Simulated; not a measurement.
# Charge state −1 of Na_i (8-fold void) in Na2MoO4 (Fd-3m)

Wanted: the geometry of Na_i (8-fold void) at charge −1 in Na2MoO4 (Fd-3m), and the states that it brings. We take a cell of 56 host atoms with 1 Na put in.

Method: plane-wave PAW DFT, PBEsol; relaxation and single points of a defect supercell at fixed charge in a uniform background.

### Step 1. The structure

The cell holds 57 atoms: 17 Na, 8 Mo and 32 O. Cell: a = 9.086 Å, b = 9.086 Å, c = 9.086 Å, α = 90.0°, β = 90.0°, γ = 90.0°. It derives from Na2MoO4 (space group Fd-3m). Nearest the centre at fractional (0.000, 1.000, 0.000): Na57 at 0.00 Å, Na1 at 1.97 Å, Na15 at 1.97 Å, Na6 at 1.97 Å, Na12 at 1.97 Å, O46 at 2.16 Å, O41 at 2.16 Å, O55 at 2.16 Å. The cell carries charge −1.

Screening for the image-charge correction: ε∞ = 2.94, ε0 = 6.43, from a response run on this crystal (DFPT, PBEsol) at that run's own cell.

The cell's shortest repeat is 9.1 Å.

The total moment is held at 2 μB.

### Step 2. Relaxing the atoms, PBEsol

Random displacements of about 0.05 Å break the site symmetry at the start, so that the relaxation can reach a distorted minimum if there is one. Forces are taken at one point at (¼, ¼, ¼). The cell holds 1 electron more than the neutral one, with a uniform background that keeps it neutral on the whole. The moment is locked at 2 μB to get this spin state; other moments, where tried, are runs of their own.

Input file qm1_M2.relax/input.yaml:

```yaml
crystal:
  lattice:
    - [9.08573038, 0.0, 0.0]
    - [0.0, 9.08573038, 0.0]
    - [0.0, 0.0, 9.08573038]
  atoms:
    - { symbol: Na, position: [0.125, 0.125, 0.125] }
    - { symbol: Na, position: [0.125, 0.625, 0.625] }
    - { symbol: Na, position: [0.625, 0.125, 0.625] }
    - { symbol: Na, position: [0.625, 0.625, 0.125] }
    - { symbol: Na, position: [0.125, 0.375, 0.375] }
    - { symbol: Na, position: [0.125, 0.875, 0.875] }
    - { symbol: Na, position: [0.625, 0.375, 0.875] }
    - { symbol: Na, position: [0.625, 0.875, 0.375] }
    - { symbol: Na, position: [0.375, 0.375, 0.125] }
    - { symbol: Na, position: [0.375, 0.875, 0.625] }
    - { symbol: Na, position: [0.875, 0.375, 0.625] }
    - { symbol: Na, position: [0.875, 0.875, 0.125] }
    - { symbol: Na, position: [0.375, 0.125, 0.375] }
    - { symbol: Na, position: [0.375, 0.625, 0.875] }
    - { symbol: Na, position: [0.875, 0.125, 0.875] }
    - { symbol: Na, position: [0.875, 0.625, 0.375] }
    - { symbol: Mo, position: [0.0, 0.0, 0.5] }
    - { symbol: Mo, position: [0.0, 0.5, 0.0] }
    - { symbol: Mo, position: [0.5, 0.0, 0.0] }
    - { symbol: Mo, position: [0.5, 0.5, 0.5] }
    - { symbol: Mo, position: [0.25, 0.25, 0.75] }
    - { symbol: Mo, position: [0.25, 0.75, 0.25] }
    - { symbol: Mo, position: [0.75, 0.25, 0.25] }
    - { symbol: Mo, position: [0.75, 0.75, 0.75] }
    - { symbol: O, position: [0.36275759, 0.36275759, 0.86275759] }
    - { symbol: O, position: [0.36275759, 0.86275759, 0.36275759] }
    - { symbol: O, position: [0.86275759, 0.36275759, 0.36275759] }
    - { symbol: O, position: [0.86275759, 0.86275759, 0.86275759] }
    - { symbol: O, position: [0.38724241, 0.11275759, 0.11275759] }
    - { symbol: O, position: [0.38724241, 0.61275759, 0.61275759] }
    - { symbol: O, position: [0.88724241, 0.11275759, 0.61275759] }
    - { symbol: O, position: [0.88724241, 0.61275759, 0.11275759] }
    - { symbol: O, position: [0.11275759, 0.11275759, 0.38724241] }
    - { symbol: O, position: [0.11275759, 0.61275759, 0.88724241] }
    - { symbol: O, position: [0.61275759, 0.11275759, 0.88724241] }
    - { symbol: O, position: [0.61275759, 0.61275759, 0.38724241] }
    - { symbol: O, position: [0.11275759, 0.38724241, 0.11275759] }
    - { symbol: O, position: [0.11275759, 0.88724241, 0.61275759] }
    - { symbol: O, position: [0.61275759, 0.38724241, 0.61275759] }
    - { symbol: O, position: [0.61275759, 0.88724241, 0.11275759] }
    - { symbol: O, position: [0.13724241, 0.13724241, 0.86275759] }
    - { symbol: O, position: [0.13724241, 0.63724241, 0.36275759] }
    - { symbol: O, position: [0.63724241, 0.13724241, 0.36275759] }
    - { symbol: O, position: [0.63724241, 0.63724241, 0.86275759] }
    - { symbol: O, position: [0.13724241, 0.36275759, 0.63724241] }
    - { symbol: O, position: [0.13724241, 0.86275759, 0.13724241] }
    - { symbol: O, position: [0.63724241, 0.36275759, 0.13724241] }
    - { symbol: O, position: [0.63724241, 0.86275759, 0.63724241] }
    - { symbol: O, position: [0.38724241, 0.38724241, 0.38724241] }
    - { symbol: O, position: [0.38724241, 0.88724241, 0.88724241] }
    - { symbol: O, position: [0.88724241, 0.38724241, 0.88724241] }
    - { symbol: O, position: [0.88724241, 0.88724241, 0.38724241] }
    - { symbol: O, position: [0.36275759, 0.13724241, 0.63724241] }
    - { symbol: O, position: [0.36275759, 0.63724241, 0.13724241] }
    - { symbol: O, position: [0.86275759, 0.13724241, 0.13724241] }
    - { symbol: O, position: [0.86275759, 0.63724241, 0.63724241] }
  supercell: [1, 1, 1]
  defects: [{ interstitial: { symbol: Na, position: [0.0, 1.0, 0.0] } }]
total_charge: -1
basis:
  ecutwfc: 420
  xc_grid: 2
hamiltonian:
  xc: pbesol
kpoints:
  mp_grid: { grid: [1, 1, 1], shift: [0.25, 0.25, 0.25] }
magnetization:
  spin_polarized: true
  initial_magnetization: 2
  spin_locking: { lock_magnetization: hard }
scf:
  occupations: { method: fixed }
  max_iter: 60
output:
  forces: true
  charged_corrections: { epsilon: 2.94, static_epsilon: 6.43 }
relax:
  f_tol: 0.02
  max_steps: 80
  random_displacement: { amplitude: 0.05, seed: 6314 }
checkpoint:
  write: "../qm1_M2.relax.run"
  compress: false
  write_wavefunctions: true
  write_every: 100000
```

Run with:

```console
dft run input.yaml --threads 4 --pin off --max-ram 7536MiB --backend cpu --events-out ev --progress --plain --runs-dir out
```

Numbers of over 12 decimals in the logs are rounded to 6 here.

What it wrote:

```text
[... repeated set-up lines and file paths are left out, and long positions are rounded to six places ...]
Engine: dft, aarch64-unknown-linux-gnu
Pseudopotentials: kind: paw
Pseudopotential: Na, paw, valence charge 9, recommended cutoff 420 eV (normal), Na.paw
Pseudopotential: Mo, paw, valence charge 14, recommended cutoff 420 eV (normal), Mo.paw
Pseudopotential: O, paw, valence charge 6, recommended cutoff 420 eV (normal), O.paw
Functional definition: PBEsol
  exchange = pbesol_x
  correlation = pbesol_c
Crystal: 57 atoms, lattice volume = 750.032 Å³
Basis set: ecut = 420 eV, 14771 PW (Γ), exchange–correlation on 128×128×128 points (8 copies of the dense FFT grid, shifted against one another)
Bands: 287, of which v1, the nominal top of the filled ones, is band 229 counted from 1 (228 counted from 0)
Symmetry: 1 space group operations
k-points: 1
Non-local potential: Na, projectors of the file, l = 0: 3, l = 1: 2, l = 2: 1
Non-local potential: Mo, projectors of the file, l = 0: 3, l = 1: 2, l = 2: 2, l = 3: 1
Non-local potential: O, projectors of the file, l = 0: 2, l = 1: 2, l = 2: 1
PAW form: soft (Blöchl's): semilocal exchange-correlation on the pseudo side does not see the compensation charge
PAW frozen core: Na, regenerated for the run's functional, and the local potential with it (the file was generated under x = pbe(κ = 0.804, μ = 0.219515), c = pbe(β = 0.066725))
PAW frozen core: Mo, regenerated for the run's functional, and the local potential with it (the file was generated under x = pbe(κ = 0.804, μ = 0.219515), c = pbe(β = 0.066725))
PAW frozen core: O, regenerated for the run's functional, and the local potential with it (the file was generated under x = pbe(κ = 0.804, μ = 0.219515), c = pbe(β = 0.066725))
PAW one-centre angular grid: Na, 110 points (default); XC on 64 Gauss nodes
PAW one-centre angular grid: Mo, 590 points (default); XC on 64 Gauss nodes
PAW one-centre angular grid: O, 110 points (default); XC on 64 Gauss nodes
Initial density: superposition of atomic densities (chi_scale 0.1, normalization cell, long waves kept (reshape's long-wave potential 0.43 eV rms))
Starting moments: Σ|m| = 2 μB on 57 of 57 sites
Initial wavefunctions: pseudopotential atomic-orbital guess
Functional: x = pbesol(κ = 0.804, μ = 0.123457), c = pbesol(β = 0.046)
SCF iter   1: F=—  HF=-82317.711617 eV  |F-HF|=—  |Δ(HF+E_count)|=         —  Δρ=6.93e-2 (↑6.78e-2 ↓6.93e-2)  dr2=3.12e2  dr2_m=1.10e-1  M=2.000 μB ∫|m|=2.005 μB  β_m=0.30  ethr=3.10e-3  ⟨swp⟩=5.0  Hψ=1688  notcnv=0  defer=108
preconditioner: auto → Resta (q_TF=auto, 2.513 Å⁻¹)  ε∞=3.8  [insulator: Δε(μ)=0.171 eV  Ē_g=12.710 eV  n_scr=202 (ndim 8)  ℏωp=21.4 eV  f_vac=0.000  ε∞_Penn≈3.8]
spin=Collinear: Resta preconditioning applied to the charge; magnetization (m = ρ↑ − ρ↓) channel mixes plain (no charge-response kernel on spin).
SCF iter   2: F=—  HF=-82256.072094 eV  |F-HF|=—  |Δ(HF+E_count)|=    6.16e1  Δρ=3.57e-2 (↑3.29e-2 ↓3.57e-2)  dr2=7.42e1  dr2_m=6.78e-2  M=2.000 μB ∫|m|=2.007 μB  β_m=0.41  ethr=3.10e-3  ⟨swp⟩=4.0  Hψ=1110  notcnv=0  defer=100
SCF iter   3: F=—  HF=-82238.490760 eV  |F-HF|=—  |Δ(HF+E_count)|=    1.76e1  Δρ=1.83e-2 (↑1.83e-2 ↓1.43e-2)  dr2=9.22e0  dr2_m=2.30e-1  M=2.000 μB ∫|m|=2.047 μB  β_m=0.53  ethr=3.10e-3  ⟨swp⟩=3.5  Hψ=1246  notcnv=0  defer=108
SCF iter   4: F=—  HF=-82237.823633 eV  |F-HF|=—  |Δ(HF+E_count)|=   6.67e-1  Δρ=2.37e-2 (↑2.37e-2 ↓8.56e-3)  dr2=1.67e1  dr2_m=7.77e-1  M=2.000 μB ∫|m|=2.167 μB  β_m=0.49  ethr=2.01e-3  ⟨swp⟩=4.0  Hψ=1023  notcnv=0  defer=108
SCF iter   5: F=—  HF=-82237.121527 eV  |F-HF|=—  |Δ(HF+E_count)|=   7.02e-1  Δρ=1.96e-2 (↑1.96e-2 ↓5.43e-3)  dr2=1.04e1  dr2_m=5.60e-1  M=2.000 μB ∫|m|=2.216 μB  β_m=0.45  ethr=2.01e-3  ⟨swp⟩=2.0  Hψ=991  notcnv=0  defer=105
SCF iter   6: F=—  HF=-82236.486866 eV  |F-HF|=—  |Δ(HF+E_count)|=   6.35e-1  Δρ=1.61e-2 (↑1.61e-2 ↓3.90e-3)  dr2=6.37e0  dr2_m=4.01e-1  M=2.000 μB ∫|m|=2.207 μB  β_m=0.45  ethr=2.01e-3  ⟨swp⟩=3.0  Hψ=1270  notcnv=0  defer=109
SCF iter   7: F=—  HF=-82236.400113 eV  |F-HF|=—  |Δ(HF+E_count)|=   8.68e-2  Δρ=1.72e-2 (↑1.72e-2 ↓3.17e-3)  dr2=7.41e0  dr2_m=4.54e-1  M=2.000 μB ∫|m|=2.204 μB  β_m=0.37  ethr=1.39e-3  ⟨swp⟩=4.0  Hψ=1300  notcnv=0  defer=104
SCF iter   8: F=—  HF=-82236.200017 eV  |F-HF|=—  |Δ(HF+E_count)|=   2.00e-1  Δρ=1.40e-2 (↑1.40e-2 ↓2.29e-3)  dr2=5.10e0  dr2_m=3.00e-1  M=2.000 μB ∫|m|=2.220 μB  β_m=0.28  ethr=1.39e-3  ⟨swp⟩=1.5  Hψ=553  notcnv=0  defer=112
SCF iter   9: F=—  HF=-82236.023929 eV  |F-HF|=—  |Δ(HF+E_count)|=   1.76e-1  Δρ=9.87e-3 (↑9.87e-3 ↓1.88e-3)  dr2=2.11e0  dr2_m=1.66e-1  M=2.000 μB ∫|m|=2.148 μB  β_m=0.64  ethr=1.11e-3  ⟨swp⟩=1.5  Hψ=557  notcnv=0  defer=108
SCF iter  10: F=—  HF=-82236.227354 eV  |F-HF|=—  |Δ(HF+E_count)|=   2.03e-1  Δρ=1.49e-2 (↑1.49e-2 ↓1.96e-3)  dr2=5.74e0  dr2_m=3.45e-1  M=2.000 μB ∫|m|=2.212 μB  β_m=0.45  ethr=4.60e-4  ⟨swp⟩=3.0  Hψ=990  notcnv=0  defer=111  recentre
SCF iter  11: F=—  HF=-82236.080783 eV  |F-HF|=—  |Δ(HF+E_count)|=   1.47e-1  Δρ=1.23e-2 (↑1.23e-2 ↓1.21e-3)  dr2=3.07e0  dr2_m=2.49e-1  M=2.000 μB ∫|m|=2.177 μB  β_m=0.53  ethr=4.60e-4  ⟨swp⟩=2.5  Hψ=677  notcnv=0  defer=111
SCF iter  12: F=—  HF=-82236.038995 eV  |F-HF|=—  |Δ(HF+E_count)|=   4.18e-2  Δρ=1.26e-2 (↑1.26e-2 ↓9.85e-4)  dr2=3.75e0  dr2_m=2.67e-1  M=2.000 μB ∫|m|=2.170 μB  β_m=0.45  ethr=4.60e-4  ⟨swp⟩=3.0  Hψ=629  notcnv=0  defer=110
SCF iter  13: F=—  HF=-82236.026632 eV  |F-HF|=—  |Δ(HF+E_count)|=   1.24e-2  Δρ=1.10e-2 (↑1.10e-2 ↓8.00e-4)  dr2=2.21e0  dr2_m=2.01e-1  M=2.000 μB ∫|m|=2.147 μB  β_m=0.29  ethr=4.60e-4  ⟨swp⟩=2.5  Hψ=486  notcnv=0  defer=99
SCF iter  14: F=—  HF=-82235.994461 eV  |F-HF|=—  |Δ(HF+E_count)|=   3.22e-2  Δρ=8.03e-3 (↑8.03e-3 ↓4.63e-4)  dr2=1.31e0  dr2_m=1.10e-1  M=2.000 μB ∫|m|=2.118 μB  β_m=0.31  ethr=4.60e-4  ⟨swp⟩=1.5  Hψ=567  notcnv=0  defer=95
SCF iter  15: F=—  HF=-82235.987298 eV  |F-HF|=—  |Δ(HF+E_count)|=   7.16e-3  Δρ=5.99e-3 (↑5.99e-3 ↓4.62e-4)  dr2=5.84e-1  dr2_m=6.07e-2  M=2.000 μB ∫|m|=2.111 μB  β_m=0.21  ethr=2.87e-4  ⟨swp⟩=1.0  Hψ=488  notcnv=0  defer=92
SCF iter  16: F=—  HF=-82236.012908 eV  |F-HF|=—  |Δ(HF+E_count)|=   2.56e-2  Δρ=8.27e-3 (↑8.27e-3 ↓5.12e-4)  dr2=1.51e0  dr2_m=1.12e-1  M=2.000 μB ∫|m|=2.159 μB  β_m=0.15  ethr=1.28e-4  ⟨swp⟩=1.5  Hψ=489  notcnv=0  defer=100  recentre
SCF iter  17: F=—  HF=-82235.972637 eV  |F-HF|=—  |Δ(HF+E_count)|=   4.03e-2  Δρ=3.03e-3 (↑3.03e-3 ↓3.76e-4)  dr2=1.01e-1  dr2_m=1.58e-2  M=2.000 μB ∫|m|=2.103 μB  β_m=0.22  ethr=1.28e-4  ⟨swp⟩=1.0  Hψ=488  notcnv=0  defer=88
[...]
SCF iter  20: F=—  HF=-82239.456313 eV  |F-HF|=—  |Δ(HF+E_count)|=   1.31e-9  Δρ=4.99e-6 (↑4.99e-6 ↓7.45e-7)  dr2=4.43e-7  dr2_m=4.39e-8  M=2.000 μB ∫|m|=2.115 μB  β_m=0.18  ethr=5.45e-11  ⟨swp⟩=1.0  Hψ=488  notcnv=0  defer=86
iter 21 did not close the SCF: its close was put off for a magnetic moment that had not settled (scf_convergence_deferred on its scf_iter line)
SCF iter  21: F=-82239.456313 eV  HF=-82239.456313 eV  |F-HF|=3.73e-8  |Δ(HF+E_count)|=  4.66e-10  Δρ=1.75e-6 (↑1.75e-6 ↓6.87e-7)  dr2=4.96e-8  dr2_m=4.32e-9  M=2.000 μB ∫|m|=2.115 μB  β_m=0.17  ethr=2.18e-11  ⟨swp⟩=2.0  Hψ=1382  notcnv=0
iter 22 did not close the SCF: its close was put off for a magnetic moment that had not settled (scf_convergence_deferred on its scf_iter line)
SCF iter  22: F=-82239.456313 eV  HF=-82239.456313 eV  |F-HF|=2.90e-9  |Δ(HF+E_count)|=  4.37e-10  Δρ=8.87e-7 (↑8.87e-7 ↓4.74e-7)  dr2=9.02e-9  dr2_m=1.23e-9  M=2.000 μB ∫|m|=2.115 μB  β_m=0.30  ethr=1.08e-11  ⟨swp⟩=1.0  Hψ=1070  notcnv=0
iter 23 did not close the SCF: its close was put off for a magnetic moment that had not settled (scf_convergence_deferred on its scf_iter line)
SCF iter  23: F=-82239.456313 eV  HF=-82239.456313 eV  |F-HF|=1.32e-8  |Δ(HF+E_count)|=   1.12e-9  Δρ=1.15e-6 (↑1.15e-6 ↓3.43e-7)  dr2=1.80e-8  dr2_m=1.97e-9  M=2.000 μB ∫|m|=2.115 μB  β_m=0.32  ethr=1.97e-12  ⟨swp⟩=1.0  Hψ=1192  notcnv=0
iter 24 did not close the SCF: its close was put off for a magnetic moment that had not settled (scf_convergence_deferred on its scf_iter line)
SCF iter  24: F=-82239.456313 eV  HF=-82239.456313 eV  |F-HF|=1.03e-8  |Δ(HF+E_count)|=  2.47e-10  Δρ=8.42e-7 (↑8.42e-7 ↓2.24e-7)  dr2=1.30e-8  dr2_m=1.17e-9  M=2.000 μB ∫|m|=2.115 μB  β_m=0.26  ethr=1.97e-12  ⟨swp⟩=1.0  Hψ=1070  notcnv=0
iter 25 did not close the SCF: its close was put off for a magnetic moment that had not settled (scf_convergence_deferred on its scf_iter line)
SCF iter  25: F=-82239.456313 eV  HF=-82239.456313 eV  |F-HF|=8.82e-9  |Δ(HF+E_count)|=  1.02e-10  Δρ=7.76e-7 (↑7.76e-7 ↓1.31e-7)  dr2=1.06e-8  dr2_m=1.01e-9  M=2.000 μB ∫|m|=2.115 μB  β_m=0.20  ethr=1.97e-12  ⟨swp⟩=1.0  Hψ=1070  notcnv=0
iter 26 did not close the SCF: its close was put off for a magnetic moment that had not settled (scf_convergence_deferred on its scf_iter line)
SCF iter  26: F=-82239.456313 eV  HF=-82239.456313 eV  |F-HF|=5.30e-9  |Δ(HF+E_count)|=  8.73e-11  Δρ=6.02e-7 (↑6.02e-7 ↓9.13e-8)  dr2=6.53e-9  dr2_m=6.05e-10  M=2.000 μB ∫|m|=2.115 μB  β_m=0.15  ethr=1.97e-12  ⟨swp⟩=1.0  Hψ=1070  notcnv=0
SCF iter  27: F=-82239.456313 eV  HF=-82239.456313 eV  |F-HF|=1.28e-9  |Δ(HF+E_count)|=  1.46e-11  Δρ=2.79e-7 (↑2.79e-7 ↓7.61e-8)  dr2=1.66e-9  dr2_m=1.21e-10  M=2.000 μB ∫|m|=2.115 μB  ethr=1.43e-12  ⟨swp⟩=1.0  Hψ=1070  notcnv=0
SCF 15 converged in 27 iterations: F = -82239.456313 eV  dr2 = 1.66e-9
relax step  15: F+E_penalty+E_count = -82239.45631271 eV  Δ(F+E_penalty+E_count) = -5.613e-5 eV  max|allowed force component| = 9.867e-3 eV/Å  Δτ_max = 0.0047 Å  (27 SCF iters, accepted)
NSCF: frozen V_eff on 1 k-points
the band table was solved once a step of the walk had ended and its energy, with any forces and stress, was formed, with the checks that follow a solve (2244 applications of the Hamiltonian). They found nothing against the state; [...]
SCF converged after 27 iterations
Stability checked in part: among states of this total moment the steps that led to this state did not find it unstable. No probe was made; neither looks for a lower state of another moment (fixed_total_moment; see scf.lower_state_search)
Magnetization: 2.0000 μB (230.0000 up, 228.0000 down)
Absolute magnetization: 2.1260 μB (∫|ρ↑−ρ↓|, with the PAW one-centre terms)
Spin contamination: 0.0033 ħ² per cell (⟨S²⟩ above its minimum at these occupations)
Per-site moments (μB) at R_I (Å): [(0.00291541, 0.923580), (0.00111902, 0.968159), (0.00112552, 0.969519), [... 54 left out ...]
Free energy (F): -82239.456313 eV
Harris-Foulkes:  -82239.456313 eV  (|F-HF|=1.28e-9)
Internal energy: -82239.456313 eV  (E = F + TS)
E sigma→0 (E₀):  -82239.456313 eV
Fermi energy:    8.837495 (↑ 8.837495, ↓ 4.428455) eV
--- Per-component energies (eV) ---
  E_band       = -5618.102461
  E_kinetic    = 11165.779247
  E_local      = -42477.268568  (includes V_loc(G=0)·N_el)
  E_nonlocal   = 4668.948968
  E_hartree    = 14817.006451
  E_xc         = -4440.547383
  E_vxc        = -5658.114246  (∫ρ·V_xc dr)
  E_paw        = -34324.496692  (= ΣΔE_a)
  E_vpaw       = -2951.541239  (= ΣTr[D̂ρ^β])
  E_aug_tail   = 0.080469  (compensation charges beyond the density's cutoff)
  E_ewald      = -31652.692207
  E_core_change = 3.733402  (= ΣΔE_core)
  E_smearing   = -0.000000  (= −TS)
  E_closure    = -0.000000  (closes the sum)
  E_deformation_potential = -14.272951  (in the stress; not in F)
  Σ components = -82239.456313   (vs F -82239.456313, Δ=0.00e0)
--- Forces (eV/Å), atoms counted from 1 ---
  atom   1  Na    -0.00119538    -0.00313986    -0.00059693
  atom   2  Na    -0.00211601    -0.00272275    -0.00322594
  [... 3 atoms left out ...]
  atom   6  Na     0.00000663     0.00221703     0.00180002
  [... 5 atoms left out ...]
  atom  12  Na     0.00125490     0.00190868     0.00169473
  [... 2 atoms left out ...]
  atom  15  Na     0.00228452    -0.00103712     0.00049805
  [... 12 atoms left out ...]
  atom  28  O     -0.00116322    -0.00708592    -0.00515172
  [... 8 atoms left out ...]
  atom  37  O     -0.00281457    -0.00023700    -0.00288535
  [... 3 atoms left out ...]
  atom  41  O     -0.00300962    -0.00273835     0.00406521
  [... 4 atoms left out ...]
  atom  46  O     -0.00272141     0.00109347    -0.00282075
  [... 8 atoms left out ...]
  atom  55  O      0.00176407     0.00163916     0.00127772
  [... 1 atom left out ...]
  atom  57  Na     0.00363416     0.00440012    -0.00011052
  max |Σ_I F_I| component: 4.73e-5 eV/Å
--- Charged-cell corrections in eV (Makov–Payne, q = -1.000 e, ε = 6.430) ---
  F (periodic)     = -82239.456313  (uncorrected; the corrections below are reported, never added to it)
  E_corr1          = +0.349668  (monopole, q²α_M/2εL)
  F Makov-Payne    = -82239.106645  (F + E_corr1; no measured alignment; for a localised charge, not one spread in a band: unchecked)
  no potential alignment in this run, which stands beside a crystal: run the host's input off dft write-host-input, and read the two finished runs by dft place-levels (neither reads a slab, a wire or a sheet, whose cell leaves a vacuum)
--- Band table (eV) ---
  k-point 0 ↑: bands = ["-55.6466", "-55.6361", "-55.5696", "-55.5590", [... 279 left out ...] "14.5641", "14.5687", "14.8524", "14.8625"]
  k-point 0 ↓: bands = ["-55.5523", "-55.5155", "-55.4196", "-55.4108", [... 279 left out ...] "14.5894", "14.6018", "14.8788", "14.8798"]
--- Relaxed structure (15 steps of the walk, 12 accepted, 0 SCFs on fresh bases) ---
  F+E_penalty+E_count = -82239.45631271 eV   max|allowed force component| = 9.867e-3 eV/Å
  atoms:
    - { symbol: Na, position: [0.148811, 0.147218, 0.148595] }
    - { symbol: Na, position: [0.124540, 0.621509, 0.621731] }
    [... 3 atoms left out ...]
    - { symbol: Na, position: [0.150860, 0.851862, 0.852366] }
    [... 5 atoms left out ...]
    - { symbol: Na, position: [0.851372, 0.851446, 0.151009] }
    [... 2 atoms left out ...]
    - { symbol: Na, position: [0.851106, 0.150445, 0.851811] }
    [... 12 atoms left out ...]
    - { symbol: O, position: [0.862609, 0.863844, 0.863784] }
    [... 8 atoms left out ...]
    - { symbol: O, position: [0.115090, 0.389513, 0.115754] }
    [... 3 atoms left out ...]
    - { symbol: O, position: [0.133840, 0.133533, 0.863966] }
    [... 4 atoms left out ...]
    - { symbol: O, position: [0.134145, 0.865297, 0.134458] }
    [... 8 atoms left out ...]
    - { symbol: O, position: [0.862811, 0.133709, 0.134355] }
    [... 1 atom left out ...]
    - { symbol: Na, position: [-0.002403, -0.001288, -0.001347] }
```

Elapsed: 11 min, on 4 threads of Arm Neoverse V2, shared host; peak memory 2.5 GiB; 42 min of CPU time.

The steps of the relaxation:

| step | energy less that of the first step (eV) | largest force component (eV/Å) |
| --- | --- | --- |
| 1 | 0.0000 | 4.6955 |
| 2 | -2.3850 | 1.5355 |
| 3 | -3.3537 | 0.4441 |
| 4 | -3.2206 | 0.3234 |
| 5 | -3.4695 | 0.0965 |
| 6 | -3.4506 | 0.3715 |
| 7 | -3.4797 | 0.0423 |
| 8 | -3.4816 | 0.0585 |
| 9 | -3.4826 | 0.0398 |
| 10 | -3.4785 | 0.1344 |
| 11 | -3.4831 | 0.0078 |
| 12 | -3.4831 | 0.0045 |
| 13 | -3.4832 | 0.0038 |
| 14 | -3.4833 | 0.0099 |
| 15 | -3.4833 | 0.0099 |

Relaxation steps 4, 6, 10 were tried and not accepted.

The atoms that moved most (Å, from the sites as typed, ahead of the random displacement, the mean shift of all atoms taken out):

| atom | dx | dy | dz | length |
| --- | --- | --- | --- | --- |
| Na12 | -0.210 | -0.212 | 0.236 | 0.380 |
| Na15 | -0.212 | 0.234 | -0.211 | 0.380 |
| Na6 | 0.240 | -0.208 | -0.206 | 0.379 |
| Na1 | 0.221 | 0.204 | 0.214 | 0.369 |
| O50 | 0.047 | -0.028 | -0.027 | 0.061 |
| O29 | 0.039 | 0.029 | 0.027 | 0.056 |
| O52 | -0.023 | -0.027 | 0.042 | 0.055 |
| Na14 | 0.035 | -0.037 | -0.009 | 0.052 |

The largest force component ends at 0.0099 eV/Å, within the tolerance of 0.02 eV/Å. The energy fell by 3.48 eV, counted from the randomly displaced start.

Neighbours of Na57 at the end:

| atom | distance (Å) |
| --- | --- |
| O28 | 2.123 |
| O55 | 2.127 |
| O41 | 2.128 |
| O46 | 2.129 |
| Na15 | 2.335 |
| Na12 | 2.339 |
| Na6 | 2.342 |
| Na1 | 2.359 |

(Continued in part 2 of 2.)

[Logs are printed without paths, hosts, clocks, repeated set-up lines and the standing remarks that a program may print on its own settings, such as how far it seeks lower states.]

[Hosts, paths, dates, database ids (printed as entryN), source tags and the programs' standing remarks are cut or masked in the printed files.]

[A defect's name tells the site on which it was built; relaxed atoms can leave that site.]

[For some hosts the program warned that the k-mesh of the response run may be too coarse for force constants and the static dielectric constant; such warnings are not shown here.]
